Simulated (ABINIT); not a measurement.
BN (P6_3/mmc), treated twice.

The database entry behind the starting cell differs from later determinations by our own check (about 0.3 % short, minor phase), so it need not match the best structure at ambient conditions.

```xyz
4
Lattice="2.4982 0.0000 0.0000 -1.2491 2.1635 0.0000 0.0000 0.0000 6.6357" Properties=species:S:1:pos:R:3 pbc="T T T"
B     0.0000    1.4424    1.6589
B     1.2491    0.7212    4.9768
N     0.0000    1.4424    4.9768
N     1.2491    0.7212    1.6589
```

The cell and positions come from the Crystallography Open Database and are kept as given unless a step says otherwise.

The first (ABINIT, G0W0 on PBE, norm-conserving files, 3×3×2 mesh, 31 bands, screening to 106.1 eV, Godby-Needs plasmon pole) moved the gap on the mesh from 4.69 eV to 5.95 eV.

What gap does the second give (ABINIT, evGW on PBE, norm-conserving files, 3×3×2 mesh, 31 bands, screening to 106.1 eV, Godby-Needs plasmon pole, carried to self-consistency)?

6.45 eV, that is +0.50 eV from the first. Updating W too weakens the screening and widens the gap further.

A denser mesh or path gives a starting gap of 4.30 eV: the GW mesh misses a band edge, so its gaps are not the fundamental one.

The 3×3×2 mesh is coarse for this cell, which bears on the long-range parts of exchange and screening.

Wall times in the study that this comes from, which may hold more runs than are used here (ABINIT, PBE, BN, 4 atoms, cutoff 36 Ha), all on 4 MPI ranks of Arm Neoverse V1, shared host:

| run | k-mesh | bands | screening cutoff | frequencies | runs | wall time |
| --- | --- | --- | --- | --- | --- | --- |
| SCF | 9×9×4 | – | – | – | 1 | 13 s |
| states at fixed density | 3×3×2 | 35 | – | – | 1 | 5 s |
| screening | 3×3×2 | 31 | 3.9 Ha | plasmon pole | 1 | 3.1 s |
| G0W0 self-energy | 3×3×2 | 31 | 3.9 Ha | plasmon pole | 1 | 2.7 s |
| screening, one cycle | 3×3×2 | 31 | 3.9 Ha | plasmon pole | 6 | 2.5 to 2.9 s each |
| evGW self-energy, one cycle | 3×3×2 | 31 | 3.9 Ha | plasmon pole | 3 | 7 to 7.2 s each |

Each time is that of one step. Some steps read the files of earlier runs, which need not all be listed here.

[Paths, hosts, dates, memory and timing lines, banners, echoed tables and standing remarks are left out of the program output.]

[Logs are printed without paths, hosts, clocks, repeated set-up lines and the standing remarks that a program may print on its own settings, such as how far it seeks lower states.]

[Runs of the session that timed out or met a known fault of the program may be left out.]

[Hosts, paths, dates, database ids (printed as entryN), source tags and the programs' standing remarks are cut or masked in the printed files.]

[G0W0 gaps are taken among the corrected bands and points alone; a level outside them can change the order at an edge.]

[Where the unnamed code stands beside ABINIT at settings called matched, ABINIT's density can come from a denser mesh and the files from another edition; pairs whose starting gaps differed by over 0.03 eV were left out, so agreement reads better than it is.]
